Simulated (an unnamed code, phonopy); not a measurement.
# Calculated records

```cif
data_hfn
_symmetry_space_group_name_H-M 'Fm-3m'
_symmetry_Int_Tables_number 225
_cell_length_a 4.4681
_cell_length_b 4.4681
_cell_length_c 4.4681
_cell_angle_alpha 90.000
_cell_angle_beta 90.000
_cell_angle_gamma 90.000
_cell_volume 89.20
loop_
_atom_site_label
_atom_site_type_symbol
_atom_site_symmetry_multiplicity
_atom_site_Wyckoff_symbol
_atom_site_fract_x
_atom_site_fract_y
_atom_site_fract_z
_atom_site_occupancy
Hf1 Hf 4 a 0.00000 0.00000 0.00000 1
N1 N 4 b 0.50000 0.00000 0.00000 1
_calc_subject 'Grüneisen parameters and expansion of HfN (Fm-3m)'
_calc_method 'DFT LDA, scalar-relativistic, plane waves, PAW; PAW set soft_1'
_calc_program 'unnamed code and phonopy 4.10.0'
_calc_settings_of_one_run 'cutoff 420 eV, 16×16×16 k-mesh, Methfessel-Paxton occupations, smearing width 0.2 eV, search for lower states off, 4×4×4 q-mesh, PAW set soft 1'
_calc_cost '15 runs, 22 min in all on 8 threads of Arm Neoverse V2, shared host (the runs of this entry)'
_calc_notes 'The database entry behind the starting cell differs from later determinations by our own check (about 0.3 % short). This run has no spin polarisation although its electron count is odd. The fit leaves out the electrons’ free energy, which adds to C_P and to the expansion of a metal at high temperature. The cell has an odd number of electrons and the run has no spin polarisation, so it is forced to be a metal; the real compound may order or distort.'
_calc_volume_expansion_coefficient_at_300_k '18.13 1e-6/K'
_calc_isothermal_bulk_modulus_at_300_k '290.1 GPa'
_calc_c_p_at_300_k '19.85 J/mol-atom/K'
_calc_grueneisen_parameter_at_300_k '1.812'
_calc_mean_mode_grueneisen_parameter_at_300_k '1.78'
```

[Logs are printed without paths, hosts, clocks, repeated set-up lines and the standing remarks that a program may print on its own settings, such as how far it seeks lower states.]

[Hosts, paths, dates, database ids (printed as entryN), source tags and the programs' standing remarks are cut or masked in the printed files.]

[A step with changed settings may run another functional than the one named; its input shows which.]
